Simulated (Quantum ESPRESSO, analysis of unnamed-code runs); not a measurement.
Records of electronic-structure calculations.

## A hop of O in Al2O3 (R-3c), charge +2 (Quantum ESPRESSO)

The cell holds 79 atoms: 32 Al and 47 O. Its edges and angles: a = 10.279 Å, b = 10.279 Å, c = 10.279 Å, α = 55.4°, β = 55.4°, γ = 55.4°. It derives from Al2O3 (space group R-3c). Nearest the centre at fractional (0.701, 0.125, 0.548): O79 at 1.16 Å, Al52 at 1.65 Å, Al53 at 1.67 Å, O16 at 2.09 Å, O57 at 2.28 Å, Al41 at 2.29 Å, O45 at 2.31 Å, Al61 at 2.56 Å. The cell carries charge +2.

* method: Quantum ESPRESSO plane-wave DFT, PBEsol, GBRV 1.5 PBEsol potentials; relaxation of all atoms of a defect supercell at fixed charge in a uniform background (and 1 further level or step)
* program: Quantum ESPRESSO 7.5
* settings of one run: cutoff 489.805 eV, 192 bands, potential files Al: al_pbesol_v1.uspp.F.UPF, O: o_pbesol_v1.2.uspp.F.UPF, valence Al: 3.0, O: 6.0 e, potential kinds Al: us, O: us, k points zone centre
* cost: 3 runs, 26 min in all on 4 MPI ranks of Arm Neoverse V1, shared host (the runs of this entry)
* notes: The cell carries charge +2 in a uniform background. The program’s warnings: negative rho.
* barrier forward: 0.96 eV
* barrier backward: 0.96 eV
* end less start: 0.00 eV
* hop length: 2.32 Å
* band iterations, as the log counts them: 10

The top of the band lies 0.96 eV above the start and 0.96 eV above the end, which are alike in energy and neighbours. With an assumed prefactor of 1e13 per second it gives one hop a second along this one path at about 370 K; whether such hops link up through the crystal wasn't checked.

[Hosts, paths, dates, database ids (printed as entryN), source tags and the programs' standing remarks are cut or masked in the printed files.]
